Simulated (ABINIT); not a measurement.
# Beyond one shot: MgF2 (Sellaite), part 3 of 3

How far does self-consistency move the gap of MgF2 (Sellaite)?

ABINIT 10.8.3; PBEsol and many-body steps on it, plane waves. Known limits of the many-body steps: not at the basis limit; coarse k mesh.

So far. Step 10 (evGW, cycle 1): Against G0W0 in ABINIT (2×2×4 mesh, 67 bands, screening to 106.1 eV, Godby-Needs plasmon pole), the gap moves by +1.474 eV. Step 13 (evGW, cycle 2): Against the cycle before, the gap moves by +0.101 eV.

## 14. Screening, 2×2×4 mesh, 67 bands, screening to 106.1 eV

This step: RPA screening on PBEsol, plane waves, norm-conserving pseudopotentials.

File run.abi:

```
acell 3*1.0 Angstrom
rprim 
  4.625000000000 0.000000000000 0.000000000000
  0.000000000000 4.625000000000 0.000000000000
  0.000000000000 0.000000000000 3.052000000000
ntypat 2
znucl 12 9
natom 6
typat 1 1 2 2 2 2
xred 
  0.000000000000 0.000000000000 0.000000000000
  0.500000000000 0.500000000000 0.500000000000
  0.303000000000 0.303000000000 0.000000000000
  0.197000000000 0.803000000000 0.500000000000
  0.697000000000 0.697000000000 0.000000000000
  0.803000000000 0.197000000000 0.500000000000
pp_dirpath "pseudos"
pseudos "Mg.upf, F.upf"
ecut 38
ngkpt 2 2 4
nshiftk 1
shiftk 0 0 0
kptopt 1
chksymbreak 0
istwfk *1
occopt 1
irdwfk 1
optdriver 3
nband 67
ecuteps 3.9
inclvkb 2
awtr 1
symchi 1
gwcalctyp 10
mbpt_sciss 6.485 eV
nqptdm 1
qptdm 
  0 0 0
indata_prefix "in"
outdata_prefix "out"
tmpdata_prefix "tmp"
```

Launch:

```sh
$ OMP_NUM_THREADS=1 mpirun -n 8 abinit run.abi > log
```

Numbers of over 12 decimals in the logs are rounded to 6 here.

The program printed:

```text
.Version 10.8.3 of ABINIT. v10.8.2 released Aug 2026.

 Symmetries : space group P4_2/m n m (#136); Bravais tP (primitive tetrag.)
[... echo of the input left out ...]
== DATASET  1 ==================================================================
-   mpi_nproc: 8, omp_nthreads: 1 (-1 if OMP is not activated)

--- !DatasetInfo
iteration_state: {dtset: 1, }
dimensions: {natom: 6, nkpt: 9, mband: 67, nsppol: 1, nspinor: 1, nspden: 1, mpw: 4960, }
cutoff_energies: {ecut:  38.0, pawecutdg:  -1.0, }
[...]
[... chi0 elements left out ...]
 For q-point:  0.000010 0.000020 0.000030
  dielectric constant =   1.6889
  dielectric constant without local fields =   1.7343

  Average fulfillment of the sum rule on Im[epsilon] for q-point    1 :     33.95  [%]
[... wings left out ...]
== END DATASET(S) ==============================================================
================================================================================

 -outvars: echo values of variables after computation  --------
           etotal      0.0000000000E+00
            nband          67
             nkpt           9
          spgroup         136
 [... the other variables as echoed above ...]

 Calculation completed.
```

Wall time 6.5 s (8 MPI ranks of Arm Neoverse V1, shared host); peak memory 1.7 GiB; 51 s of CPU time.

Numbers from this step:

```yaml
eps_infinity_with_local_fields_on_this_mesh_along_the_program_s_q_direction: 1.689
the_same_without_local_fields: 1.734
plasma_frequency: 31.84 eV
plane_waves_in_the_screening_matrix: 161
```

This screening uses the functional's bands under a rigid shift, the mean opening of the cycle before.

## 15. Screening, 2×2×4 mesh, 67 bands, screening to 106.1 eV

This step: RPA screening on PBEsol from quasiparticle energies, plane waves, norm-conserving pseudopotentials.

Changes to run.abi since step 14:

```diff
@@ -33,7 +33,14 @@
 symchi 1
+irdqps 1
 gwcalctyp 10
-mbpt_sciss 6.485 eV
-nqptdm 1
+nqptdm 8
 qptdm 
-  0 0 0
+  0.5000000000 0.0000000000 0.0000000000
+  0.5000000000 0.5000000000 0.0000000000
+  0.0000000000 0.0000000000 0.2500000000
+  0.5000000000 0.0000000000 0.2500000000
+  0.5000000000 0.5000000000 0.2500000000
+  0.0000000000 0.0000000000 0.5000000000
+  0.5000000000 0.0000000000 0.5000000000
+  0.5000000000 0.5000000000 0.5000000000
 indata_prefix "in"
```

File mrgscr.stdin:

```
2
merged
q0_SCR
out_SCR
1
```

Launch:

```sh
$ OMP_NUM_THREADS=1 mpirun -n 8 abinit run.abi > log; mrgscr < mrgscr.stdin
```

The program printed:

```text
.Version 10.8.3 of ABINIT. v10.8.2 released Aug 2026.

 Symmetries : space group P4_2/m n m (#136); Bravais tP (primitive tetrag.)
[... echo of the input left out ...]
== DATASET  1 ==================================================================
-   mpi_nproc: 8, omp_nthreads: 1 (-1 if OMP is not activated)

--- !DatasetInfo
iteration_state: {dtset: 1, }
dimensions: {natom: 6, nkpt: 9, mband: 67, nsppol: 1, nspinor: 1, nspden: 1, mpw: 4960, }
cutoff_energies: {ecut:  38.0, pawecutdg:  -1.0, }
[...]
q-point number  1        q = ( 0.500000, 0.000000, 0.000000) [r.l.u.]
--------------------------------------------------------------------------------
[... chi0 elements left out ...]
  Average fulfillment of the sum rule on Im[epsilon] for q-point    2 :     40.97  [%]

--------------------------------------------------------------------------------
  q-point number  2        q = ( 0.500000, 0.500000, 0.000000) [r.l.u.]
--------------------------------------------------------------------------------
[... chi0 elements left out ...]
  Average fulfillment of the sum rule on Im[epsilon] for q-point    3 :     38.48  [%]

 [... 6 further q-points ...]
```

Wall time 8.6 s (8 MPI ranks); peak memory 1.4 GiB.

This step gave:

| Property | Result |
| --- | --- |
| plasma frequency | 31.84 eV |
| plane waves in the screening matrix | 161 |

This screening reads the quasiparticle levels of the cycle before.

## 16. evGW, cycle 3

This step: evGW on PBEsol, plane waves, norm-conserving pseudopotentials.

Changes to run.abi since step 15:

```diff
@@ -27,12 +27,10 @@
 irdwfk 1
-optdriver 3
+optdriver 4
 nband 67
-ecuteps 3.9
-inclvkb 2
-awtr 1
-symchi 1
-irdqps 1
 gwcalctyp 10
-nqptdm 8
-qptdm 
+ecutsigx 38
+symsigma 1
+nkptgw 9
+kptgw 
+  0.0000000000 0.0000000000 0.0000000000
   0.5000000000 0.0000000000 0.0000000000
@@ -45,2 +43,16 @@
   0.5000000000 0.5000000000 0.5000000000
+bdgw 
+  13 30
+  13 30
+  13 30
+  13 30
+  13 30
+  13 30
+  13 30
+  13 30
+  13 30
+ecuteps 3.9
+irdscr 1
+ppmodel 1
+irdqps 1
 indata_prefix "in"
```

Launch:

```sh
$ OMP_NUM_THREADS=1 mpirun -n 8 abinit run.abi > log
```

The program printed:

```text
.Version 10.8.3 of ABINIT. v10.8.2 released Aug 2026.

 Symmetries : space group P4_2/m n m (#136); Bravais tP (primitive tetrag.)
[... echo of the input left out ...]
== DATASET  1 ==================================================================
-   mpi_nproc: 8, omp_nthreads: 1 (-1 if OMP is not activated)

--- !DatasetInfo
iteration_state: {dtset: 1, }
dimensions: {natom: 6, nkpt: 9, mband: 67, nsppol: 1, nspinor: 1, nspden: 1, mpw: 4960, }
cutoff_energies: {ecut:  38.0, pawecutdg:  -1.0, }
[...]
.  kptgw no:  3; Maximum DeltaE = (  -0.006  -0.000) for band index:  3
[...]
.  kptgw no:  8; Maximum DeltaE = (  -0.006   0.000) for band index:  1
.  kptgw no:  9; Maximum DeltaE = (  -0.006  -0.000) for band index:  1

== END DATASET(S) ==============================================================
================================================================================

 -outvars: echo values of variables after computation  --------
           etotal      0.0000000000E+00
            nband          67
             nkpt           9
          spgroup         136
 [... the other variables as echoed above ...]

 Calculation completed.
```

Elapsed: 37 s, on 8 MPI ranks; peak memory 3 GiB; 4.9 min of CPU time.

Numbers from this step:

```
quasiparticle gap on the mesh                         : 12.95 eV
gap of the density functional on the mesh             : 6.970 eV
k of the valence top                                  : 0, 0, 0
k of the conduction bottom                            : 0, 0, 0
least direct quasiparticle gap on the computed points : 12.95 eV
```

Against the cycle before, the gap moves by +0.011 eV.

## 17. Screening, 2×2×4 mesh, 67 bands, screening to 106.1 eV

This step: RPA screening on PBEsol, plane waves, norm-conserving pseudopotentials.

File run.abi:

```
acell 3*1.0 Angstrom
rprim 
  4.625000000000 0.000000000000 0.000000000000
  0.000000000000 4.625000000000 0.000000000000
  0.000000000000 0.000000000000 3.052000000000
ntypat 2
znucl 12 9
natom 6
typat 1 1 2 2 2 2
xred 
  0.000000000000 0.000000000000 0.000000000000
  0.500000000000 0.500000000000 0.500000000000
  0.303000000000 0.303000000000 0.000000000000
  0.197000000000 0.803000000000 0.500000000000
  0.697000000000 0.697000000000 0.000000000000
  0.803000000000 0.197000000000 0.500000000000
pp_dirpath "pseudos"
pseudos "Mg.upf, F.upf"
ecut 38
ngkpt 2 2 4
nshiftk 1
shiftk 0 0 0
kptopt 1
chksymbreak 0
istwfk *1
occopt 1
irdwfk 1
optdriver 3
nband 67
ecuteps 3.9
inclvkb 2
awtr 1
symchi 1
gwcalctyp 10
mbpt_sciss 6.495 eV
nqptdm 1
qptdm 
  0 0 0
indata_prefix "in"
outdata_prefix "out"
tmpdata_prefix "tmp"
```

The program printed:

```text
.Version 10.8.3 of ABINIT. v10.8.2 released Aug 2026.

 Symmetries : space group P4_2/m n m (#136); Bravais tP (primitive tetrag.)
[... echo of the input left out ...]
== DATASET  1 ==================================================================
-   mpi_nproc: 8, omp_nthreads: 1 (-1 if OMP is not activated)

--- !DatasetInfo
iteration_state: {dtset: 1, }
dimensions: {natom: 6, nkpt: 9, mband: 67, nsppol: 1, nspinor: 1, nspden: 1, mpw: 4960, }
cutoff_energies: {ecut:  38.0, pawecutdg:  -1.0, }
[...]
[... chi0 elements left out ...]
 For q-point:  0.000010 0.000020 0.000030
  dielectric constant =   1.6886
  dielectric constant without local fields =   1.7340

  Average fulfillment of the sum rule on Im[epsilon] for q-point    1 :     33.96  [%]
[... wings left out ...]
== END DATASET(S) ==============================================================
================================================================================

 -outvars: echo values of variables after computation  --------
           etotal      0.0000000000E+00
            nband          67
             nkpt           9
          spgroup         136
 [... the other variables as echoed above ...]

 Calculation completed.
```

It took 6.5 s on 8 MPI ranks; peak memory 1.7 GiB; 52 s of CPU time.

This step gave:

- ε∞ with local fields, on this mesh, along the program's q direction: 1.689
- the same without local fields: 1.734
- plasma frequency: 31.84 eV
- plane waves in the screening matrix: 161

This screening uses the functional's bands under a rigid shift, the mean opening of the cycle before.

## 18. Screening, 2×2×4 mesh, 67 bands, screening to 106.1 eV

This step: RPA screening on PBEsol from quasiparticle energies, plane waves, norm-conserving pseudopotentials.

Changes to run.abi since step 17:

```diff
@@ -33,7 +33,14 @@
 symchi 1
+irdqps 1
 gwcalctyp 10
-mbpt_sciss 6.495 eV
-nqptdm 1
+nqptdm 8
 qptdm 
-  0 0 0
+  0.5000000000 0.0000000000 0.0000000000
+  0.5000000000 0.5000000000 0.0000000000
+  0.0000000000 0.0000000000 0.2500000000
+  0.5000000000 0.0000000000 0.2500000000
+  0.5000000000 0.5000000000 0.2500000000
+  0.0000000000 0.0000000000 0.5000000000
+  0.5000000000 0.0000000000 0.5000000000
+  0.5000000000 0.5000000000 0.5000000000
 indata_prefix "in"
```

mrgscr.stdin is that of step 15.

Launch:

```sh
$ OMP_NUM_THREADS=1 mpirun -n 8 abinit run.abi > log; mrgscr < mrgscr.stdin
```

The program printed:

```text
.Version 10.8.3 of ABINIT. v10.8.2 released Aug 2026.

 Symmetries : space group P4_2/m n m (#136); Bravais tP (primitive tetrag.)
[... echo of the input left out ...]
== DATASET  1 ==================================================================
-   mpi_nproc: 8, omp_nthreads: 1 (-1 if OMP is not activated)

--- !DatasetInfo
iteration_state: {dtset: 1, }
dimensions: {natom: 6, nkpt: 9, mband: 67, nsppol: 1, nspinor: 1, nspden: 1, mpw: 4960, }
cutoff_energies: {ecut:  38.0, pawecutdg:  -1.0, }
[...]
q-point number  1        q = ( 0.500000, 0.000000, 0.000000) [r.l.u.]
--------------------------------------------------------------------------------
[... chi0 elements left out ...]
  Average fulfillment of the sum rule on Im[epsilon] for q-point    2 :     40.98  [%]

--------------------------------------------------------------------------------
  q-point number  2        q = ( 0.500000, 0.500000, 0.000000) [r.l.u.]
--------------------------------------------------------------------------------
[... chi0 elements left out ...]
  Average fulfillment of the sum rule on Im[epsilon] for q-point    3 :     38.48  [%]

 [... 6 further q-points ...]
```

The job ended after 8.6 s (8 MPI ranks; peak memory 1.4 GiB).

This step gave:

```
plasma frequency                    : 31.84 eV
plane waves in the screening matrix : 161
```

This screening reads the quasiparticle levels of the cycle before.

## 19. evGW, cycle 4

This step: evGW on PBEsol, plane waves, norm-conserving pseudopotentials.

Changes to run.abi since step 18:

```diff
@@ -27,12 +27,10 @@
 irdwfk 1
-optdriver 3
+optdriver 4
 nband 67
-ecuteps 3.9
-inclvkb 2
-awtr 1
-symchi 1
-irdqps 1
 gwcalctyp 10
-nqptdm 8
-qptdm 
+ecutsigx 38
+symsigma 1
+nkptgw 9
+kptgw 
+  0.0000000000 0.0000000000 0.0000000000
   0.5000000000 0.0000000000 0.0000000000
@@ -45,2 +43,16 @@
   0.5000000000 0.5000000000 0.5000000000
+bdgw 
+  13 30
+  13 30
+  13 30
+  13 30
+  13 30
+  13 30
+  13 30
+  13 30
+  13 30
+ecuteps 3.9
+irdscr 1
+ppmodel 1
+irdqps 1
 indata_prefix "in"
```

Launch:

```sh
$ OMP_NUM_THREADS=1 mpirun -n 8 abinit run.abi > log
```

The program printed:

```text
.Version 10.8.3 of ABINIT. v10.8.2 released Aug 2026.

 Symmetries : space group P4_2/m n m (#136); Bravais tP (primitive tetrag.)
[... echo of the input left out ...]
== DATASET  1 ==================================================================
-   mpi_nproc: 8, omp_nthreads: 1 (-1 if OMP is not activated)

--- !DatasetInfo
iteration_state: {dtset: 1, }
dimensions: {natom: 6, nkpt: 9, mband: 67, nsppol: 1, nspinor: 1, nspden: 1, mpw: 4960, }
cutoff_energies: {ecut:  38.0, pawecutdg:  -1.0, }
[...]
.  kptgw no:  3; Maximum DeltaE = (   0.000  -0.000) for band index: 11
[...]
.  kptgw no:  8; Maximum DeltaE = (   0.000  -0.000) for band index: 11
.  kptgw no:  9; Maximum DeltaE = (  -0.001   0.000) for band index:  3

== END DATASET(S) ==============================================================
================================================================================

 -outvars: echo values of variables after computation  --------
           etotal      0.0000000000E+00
            nband          67
             nkpt           9
          spgroup         136
 [... the other variables as echoed above ...]

 Calculation completed.
```

It took 36 s on 8 MPI ranks; peak memory 3 GiB.

Numbers from this step:

```
quasiparticle gap on the mesh                         : 12.95 eV
gap of the density functional on the mesh             : 6.970 eV
k of the valence top                                  : 0, 0, 0
k of the conduction bottom                            : 0, 0, 0
least direct quasiparticle gap on the computed points : 12.95 eV
```

Against the cycle before, the gap moves by +0.000 eV.

## 20. The runs together

Times are wall times on 8 MPI ranks of Arm Neoverse V1, shared host, good to a factor of about two. A run's time includes the screening step that it read.

```
           run   mesh  bands  screening cutoff (eV)  DFT gap (eV)  gap on the mesh (eV)  direct (eV)  ε∞ used  time
          G0W0  2×2×4     67                  106.1         6.970                11.367       11.367     1.95  16 s
evGW0, cycle 1  2×2×4     67                  106.1         6.970                12.069       12.069     1.95  49 s
evGW0, cycle 2  2×2×4     67                  106.1         6.970                11.985       11.985     1.95  49 s
evGW0, cycle 3  2×2×4     67                  106.1         6.970                11.980       11.980     1.95  49 s
 evGW, cycle 1  2×2×4     67                  106.1         6.970                12.841       12.841     1.72  51 s
 evGW, cycle 2  2×2×4     67                  106.1         6.970                12.942       12.942     1.69  51 s
 evGW, cycle 3  2×2×4     67                  106.1         6.970                12.953       12.953     1.69  52 s
 evGW, cycle 4  2×2×4     67                  106.1         6.970                12.953       12.953     1.69  51 s
```

## 21. What came out

| Quantity | Value |
| --- | --- |
| G0W0 | 11.367 eV |
| evGW0, cycle 1 | 12.069 eV |
| evGW0, cycle 2 | 11.985 eV |
| evGW0, cycle 3 | 11.980 eV |
| evGW, cycle 1 | 12.841 eV |
| evGW, cycle 2 | 12.942 eV |
| evGW, cycle 3 | 12.953 eV |
| evGW, cycle 4 | 12.953 eV |
| known limits | not at the basis limit; coarse k mesh |

**Reading.** Only the bands that the input lists are updated; the others, empty or deep, keep the functional's energies or take a rigid shift. The evGW loop starts from the last levels of evGW0, so its cycles and time come on top of those. evGW0 ends at 11.98 eV, +0.61 eV from G0W0, after 3 cycles that took 1.8 min beside the first screening; the last moved the gap by 0.005 eV. evGW ends at 12.95 eV, +1.59 eV from G0W0, after 4 cycles that took 3.4 min beside the first screening; the last moved the gap by 0.000 eV. The first cycle of evGW0 takes the full correction, without the factor Z, so it overshoots the one-shot value. Bands and cutoff are finite, so the gap is not at the basis limit. The miss can reach some tenths of an eV and take either sign; the mesh is an error of its own. The 2×2×4 mesh is coarse for this cell, which bears on the long-range parts of exchange and screening. In the updated screening the q = 0 part is built from Kohn-Sham bands under a rigid shift, the other q from the quasiparticle levels.

[Paths, hosts, dates, memory and timing lines, banners, echoed tables and standing remarks are left out of the program output.]

[Logs are printed without paths, hosts, clocks, repeated set-up lines and the standing remarks that a program may print on its own settings, such as how far it seeks lower states.]

[Runs of the session that timed out or met a known fault of the program may be left out.]

[Hosts, paths, dates, database ids (printed as entryN), source tags and the programs' standing remarks are cut or masked in the printed files.]

[G0W0 gaps are taken among the corrected bands and points alone; a level outside them can change the order at an edge.]

[Where the unnamed code stands beside ABINIT at settings called matched, ABINIT's density can come from a denser mesh and the files from another edition; pairs whose starting gaps differed by over 0.03 eV were left out, so agreement reads better than it is.]
